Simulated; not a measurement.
# AlN (F-43m): V_Al, q = −1, part 2 of 2

Aim: the structure, spin and electronic states of V_Al in AlN (F-43m) with charge −1. The model is a cell of 54 host atoms with 1 Al taken out.

Plane-wave PAW DFT, r2SCAN; relaxation and single points of a defect supercell at fixed charge in a uniform background.

So far: Set-up; Relaxing the atoms, r2SCAN.

**3. Levels and charges at this geometry**

Level of this step: plane-wave PAW DFT, r2SCAN; single point of a charged defect supercell on the structure relaxed with r2SCAN; PAW set soft_1.

The relaxed structure is kept and the sampling changed to a 2×2×2 shifted mesh. This run also reports how far each state near the gap is spread.

The sampling is now a 2×2×2 shifted mesh.

Contents of qm1.point/input.yaml:

```yaml
crystal:
  checkpoint: "../qm1.relax_smeared.run"
  host: checkpoint
total_charge: -1
basis:
  ecutwfc: 500
  xc_grid: 2
hamiltonian:
  xc: r2scan
  pseudopotentials: { kind: paw, paw: { folder: soft_1 } }
kpoints:
  mp_grid: { grid: [2, 2, 2], shift: [0.5, 0.5, 0.5] }
scf:
  occupations: { method: fermi_dirac, width: 0.01 }
  max_iter: 100
output:
  forces: true
  eigenvalues: true
  charged_corrections:
    epsilon: 4.64
    static_epsilon: 8.51
    defect_position: [0.333333, 0.666667, 0.666667]
  eigenstates: { localisation: true }
  populations: true
  band_densities: [{ bands: [v1, v1] }, { bands: [c1, c1] }]
  write_density: true
  write_potential: true
  volumetric_format: npy
checkpoint:
  read: "../qm1.relax_smeared.run"
  write: "../qm1.point.run"
  compress: false
  write_wavefunctions: false
  write_every: 100000
```

Command:

```bash
$ dft run input.yaml --threads 4 --pin off --max-ram 7536MiB --backend cpu --events-out ev --progress --plain --runs-dir out
```

Numbers of over 12 decimals in the logs are rounded to 6 here.

Output:

```text
[...]
crystal.checkpoint: the structure is that of <dir>, a `relax` run, at its step 7: its result, under r2scan at a charge of -1 e; 53 atoms read, 0 with a starting moment; crystal.structure_sha256 for this input is
[...]
Crystal: 53 atoms, lattice volume = 563.102 Å³
Basis set: ecut = 500 eV, 14331 PW (Γ), exchange–correlation on 144×144×144 points (8 copies of the dense FFT grid, shifted against one another)
Bands: 160, of which v1, the nominal top of the filled ones, is band 107 counted from 1 (106 counted from 0)
Symmetry: 1 space group operations
[...]
k-points: 4 of 8 (time reversal used)
[...]
Stability of the state it starts from, as read at its close in the unpolarized treatment: not read negative (Ritz values of 1 − χ₀K, real part plus size of imaginary part, from 1.1 to 1.2, by its mixing steps under no symmetry)
[...]
SCF iter  17: F=-24509.719441 eV  HF=-24509.719441 eV  |F-HF|=6.65e-9  |Δ(HF+E_count)|=   1.70e-8  Δρ=1.03e-6  dr2=9.34e-9  dr2_τ=2.49e-9  ethr=4.67e-11  ⟨swp⟩=22.0  Hψ=5566  notcnv=0
SCF 1 converged in 17 iterations: F = -24509.719441 eV  dr2 = 9.34e-9
[...]
SCF converged after 17 iterations
Free energy (F): -24509.719441 eV
[...]
Internal energy: -24509.700800 eV  (E = F + TS)
E sigma→0 (E₀):  -24509.710120 eV
Entropy (-TS):   -0.018641 eV (-0.352 meV/atom)
Fermi energy:    7.386353 eV
[...]
--- Forces (eV/Å), atoms counted from 1 ---
  atom   1  Al     0.05126156     0.03781579     0.03285726
  atom   2  N     -0.05902800    -0.04581686    -0.03661049
  [... 15 atoms left out ...]
  atom  18  N     -0.06951341     0.06593824     0.17225930
  [... 4 atoms left out ...]
  atom  23  Al     0.05650701    -0.15374179     0.05575172
  [... 1 atom left out ...]
  atom  25  Al    -0.03887827     0.00950769     0.00982363
  [... 3 atoms left out ...]
  atom  29  Al     0.13396378     0.02070439     0.13494346
  atom  30  N     -0.06435209    -0.09987134    -0.06420172
  atom  31  Al     0.14152417     0.11384237    -0.12901134
  [... 2 atoms left out ...]
  atom  34  N      0.17122977     0.06520221    -0.06958959
  atom  35  N     -0.02852962    -0.20975559    -0.02799758
  [... 10 atoms left out ...]
  atom  46  Al     0.00893520     0.00970578    -0.04179548
  [... 5 atoms left out ...]
  atom  52  Al    -0.12992951     0.11375047     0.14117905
  [... 1 atom left out ...]
  max |Σ_I F_I| component: 1.03e-2 eV/Å
--- Charged-cell corrections in eV (Makov–Payne, q = -1.000 e, ε = 4.640 of the electrons, 8.510 with the ions) ---
[...]
E_corr1          = +0.542727  (monopole, q²α_M/2εL)
  F Makov-Payne    = n/a  (the rows are of the electrons' constant alone; dft place-levels tells what screens the charge)
[...]
--- Band table (eV) ---
[...]
[... further k-points left out ...]
--- Löwdin populations: 53 sites ---
  site symbol       q [e]
     0     Al      1.8964
     1      N      6.0528
  [... 15 atoms left out ...]
    17      N      5.9228
  [... 4 atoms left out ...]
    22     Al      1.8946
  [... 1 atom left out ...]
    24     Al      1.8975
  [... 3 atoms left out ...]
    28     Al      1.8927
    29      N      5.9251
    30     Al      1.8957
  [... 2 atoms left out ...]
    33      N      5.9229
    34      N      5.9653
  [... 10 atoms left out ...]
    45     Al      1.8975
  [... 5 atoms left out ...]
    51     Al      1.8957
  [... 1 atom left out ...]
  spilling = 0.008237 (of n_electrons = 214.000000)
--- Band densities, each state counted as filled ---
  window                                       electrons  max residual (eV)  cut levels
  bands: [v1, v1]                               2.000000             4.3e-8           0
  bands: [c1, c1]                               2.000000             5.1e-8           0
```

It took 52 s on 4 threads of Arm Neoverse V2, shared host; peak memory 2.4 GiB.

Under r2SCAN at a 2×2×2 shifted mesh the largest force component on this structure is 0.21 eV/Å, so it isn't at rest in these settings.

From eigenstates.tsv, first k-point; energies on the run's zero. The participation number counts the atoms that a state is spread over, of 53; bands count from 0.

| spin | band | energy (eV) | occupation | participation | largest share on | share |
| --- | --- | --- | --- | --- | --- | --- |
| both | 100 | 6.001 | 2.00 | 21.2 | N49 | 0.09 |
| both | 101 | 6.026 | 2.00 | 25.6 | N35 | 0.09 |
| both | 102 | 6.032 | 2.00 | 25.4 | N35 | 0.09 |
| both | 103 | 6.160 | 2.00 | 28.6 | N35 | 0.08 |
| both | 104 | 6.164 | 2.00 | 29.4 | N35 | 0.08 |
| both | 105 | 7.220 | 2.00 | 3.1 | N35 | 0.55 |
| both | 106 | 7.413 | 0.13 | 4.0 | N30 | 0.45 |
| both | 107 | 7.416 | 0.10 | 4.0 | N18 | 0.35 |
| both | 108 | 11.496 | 0.00 | 46.8 | Al36 | 0.03 |
| both | 109 | 11.599 | 0.00 | 47.4 | Al9 | 0.03 |
| both | 110 | 11.609 | 0.00 | 47.0 | Al15 | 0.03 |

Valence electrons by atom (Löwdin), nearest atoms first, with the excess over far atoms of the same element, which can also hold differences between inequivalent host sites (the log counts sites from 0):

| atom | distance from the centre (Å) | electrons | excess |
| --- | --- | --- | --- |
| N30 | 2.07 | 5.925 | -0.122 |
| N35 | 2.10 | 5.965 | -0.082 |
| N34 | 2.13 | 5.923 | -0.124 |
| N18 | 2.13 | 5.923 | -0.124 |
| Al23 | 3.07 | 1.895 | -0.001 |
| Al29 | 3.07 | 1.893 | -0.003 |
| Al52 | 3.07 | 1.896 | 0.000 |
| Al31 | 3.07 | 1.896 | 0.000 |

Electrostatic potential energy in the ac plane at fractional y = 0.667, through the centre, with atoms of Al within 0.45 Å of it. With pseudopotentials it is smooth inside the atoms' cores, unlike the true potential.

Ten even steps from '_' (-7 eV) to '@' (16 eV), each cell a mean:
```
%%++__--****--__**@@--__++**++....####....****++..--
....__::**##**--__..____==****++::__..__..++****==..
--::--++**####**++--::--++**##****==::::==****##**++
**++++**##%%%%%%####++==************++==++**********
++==--**%%%%%%%%%%%%**::--++++====++++::..++**++==++
::==--++##%%@@@@@@@@%%++--==--____..----__::++::____
--..==**%%%%@@@@@@@@@@%%##**::__====..--====++....==
@@--..++##%%@@@@@@@@@@@@%%##==__##@@++__==****::..%%
%%++__--##%%%%@@@@@@@@@@%%%%**::::##**__::****==..--
....__--**##%%%%@@@@@@@@%%%%##++::__..__..++****==..
--::::==**####%%%%%%@@%%%%%%####++==::::==********++
**++==++******####%%%%%%%%####******++==++**********
++==..::++**====++**##**####++====++++::..==**++====
::==::__--==..__..--++--==++--____..----__::++::____
::..--======__::==::::====++--__====..::======....==
@@--..++**++__==@@%%..--++**==__**@@**__==****::..%%
%%++__--****--..++%%::__++****::..####....****==..--
....__--******--__..____==**##++::__..__..++****==..
--::::==********==--::--++**##****==::::==********++
**++==++************++++************++==++**********
**==..::++**====++**--..--**++====++++::..++**++====
::==::__--==..____--==....==--____..----__::++::____
::..--==++==__::==..::====++::__----..--====++....==
@@--..++**++__==@@%%..--****==__**@@**__==****::..%%
```
Columns run along a (9.3 Å; values clipped at the 3rd and 97th percentile), rows up along c (9.3 Å). Atoms in or near the plane, at fractional coordinates: Al at (0.00, 0.00), Al at (0.00, 0.33), Al at (0.00, 0.67), Al at (0.33, 0.00), Al at (0.33, 0.33), Al at (0.67, 0.00), Al at (0.67, 0.33), Al at (0.66, 0.67).

Valence density in the ac plane at fractional y = 0.667, through the centre, with atoms of Al within 0.45 Å of it. It is the smooth field of the valence electrons, not physical close to the nuclei.

Ten even steps from '0' (0.0 e/Å³) to '9' (1.3 e/Å³), each cell a mean:
```
00011110000111110000111110
11100000011110000111100001
33210000123321001133210001
45521000025642101245521001
47741000014785211248952111
25652000002576310137984211
12432000000234310014564210
00111000000011210001232210
00000000000000000000111100
11100000000000000111100001
23210000000000000133210001
25542000011110000246521001
26984210123432100248952101
24897310124774210137984210
12466420013675310014664210
00223210001344310001232210
00011110000111110000111100
11110000111110001111100001
23310000123210001123210001
25642000135531000245521001
26984210137973101248952101
24897310125995310137984210
02466420013565310014564210
00222210001222210001222210
```
Columns run along a (9.3 Å), rows up along c (9.3 Å). Atoms in or near the plane, at fractional coordinates: Al at (0.00, 0.00), Al at (0.00, 0.33), Al at (0.00, 0.67), Al at (0.33, 0.00), Al at (0.33, 0.33), Al at (0.67, 0.00), Al at (0.67, 0.33), Al at (0.66, 0.67).

From the caveats of place-levels on the r2SCAN run of this state at a 2×2×2 shifted mesh, each cut to its opening words:

- charge −1: its alignment with the host at atomic sites is doubtful: the mean over the far sites moves by +0.1108 eV from their farther parts to their nearer, more than [...]

**4. Outcome**

```yaml
charge: −1
total_moment: none, the run has no spin polarisation
energy_over_the_lowest_state_of_this_charge_uncorrected: 0.57 eV
energy_gained_in_the_first_finished_relaxation_of_this_state_as_set_up: 2.52 eV, from the randomly displaced start
largest_displacement_from_the_ideal_sites: 0.23 Å
atoms_nearest_to_the_centre: N 2.07, N 2.10, N 2.13, N 2.13, Al 3.07, Al 3.07, Al 3.07, Al 3.07, Al 3.07, Al 3.07, Al 3.08, Al 3.08, Al 3.08, Al 3.09 Å
correction_by_place_levels_image_charge_and_alignment_r2scan: 0.67 eV
states_at_the_filling_edge: filled in part
```

At charge −1 the cell relaxes by 2.52 eV from its start (a figure that depends in part on that start) in its first finished relaxation; after the last one (r2SCAN) atoms stand up to 0.23 Å from the ideal sites. place-levels (r2SCAN) holds charge −1 at 2 μB (lowest) and 0 μB (0.59 eV over the lowest), and puts (0/−1) at 1.68 eV and (−1/−2) at 2.43 eV above the valence top, with a gap of 3.92 eV. Another run of this charge, with another spin or start, lies 0.57 eV lower under r2SCAN at a 2×2×2 shifted mesh, so this is not the ground state. The energy fell by 2.522 eV from the randomly displaced start; against the sites as typed, N18 ends farthest off, by 0.23 Å, once the mean shift is taken out. Under r2SCAN at a 2×2×2 shifted mesh, some levels at the filling edge are filled in part, under a smearing of 0.01 eV. Fixed occupations did not converge here, and a width of 0.01 eV did. Keep in mind: r2SCAN makes the gap too small and tends to spread out bound carriers; force components of up to 0.21 eV/Å remain in a run at the final settings.

[Logs are printed without paths, hosts, clocks, repeated set-up lines and the standing remarks that a program may print on its own settings, such as how far it seeks lower states.]

[Hosts, paths, dates, database ids (printed as entryN), source tags and the programs' standing remarks are cut or masked in the printed files.]

[A defect's name tells the site on which it was built; relaxed atoms can leave that site.]

[For some hosts the program warned that the k-mesh of the response run may be too coarse for force constants and the static dielectric constant; such warnings are not shown here.]
